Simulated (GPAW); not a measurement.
Records of electronic-structure calculations.

```
A GW chain in GPAW: BaO (Fm-3m)
1.0
     0.00000    2.75000    2.75000
     2.75000    0.00000    2.75000
     2.75000    2.75000    0.00000
Ba O
1 1
Direct
  0.00000 0.00000 0.00000
  0.50000 0.50000 0.50000
# method: DFT, PBE, plane waves, PAW (and 1 further level or step)
# program: GPAW 26.7.0
# settings of one run: cutoff 600 eV, GPAW PAW setups 1.2.1 data release, 4×4×4 k-mesh, nbands 141
# cost: 4 runs, 51 s in all on 4 MPI ranks of Intel Xeon Platinum 8375C at 2.90GHz (Ice Lake), shared host (the runs of this entry)
# notes: The database entry behind the starting cell differs from later determinations by our own check (about 0.7 % short). The cell and positions come from the Crystallography Open Database and are kept as given unless a step says otherwise. Limits: no spin-orbit coupling. Bands and cutoff are finite, so the gap is not at the basis limit. The miss can reach some tenths of an eV and take either sign; the mesh is an error of its own. The 4×4×4 mesh is coarse for this cell, which bears on the long-range parts of exchange and screening.
# PBE gap: 1.92 eV, direct
# G0W0 gap on the mesh: 2.96 eV
# GW settings: 4×4×4 mesh, 131 bands, screening to 125 eV, Godby-Needs plasmon pole
# known limits: not at the basis limit; no spin-orbit coupling; coarse k mesh
```

[Paths, hosts, dates, memory and timing lines, banners, echoed tables and standing remarks are left out of the program output.]

[Logs are printed without paths, hosts, clocks, repeated set-up lines and the standing remarks that a program may print on its own settings, such as how far it seeks lower states.]

[Runs of the session that timed out or met a known fault of the program may be left out.]

[Hosts, paths, dates, database ids (printed as entryN), source tags and the programs' standing remarks are cut or masked in the printed files.]
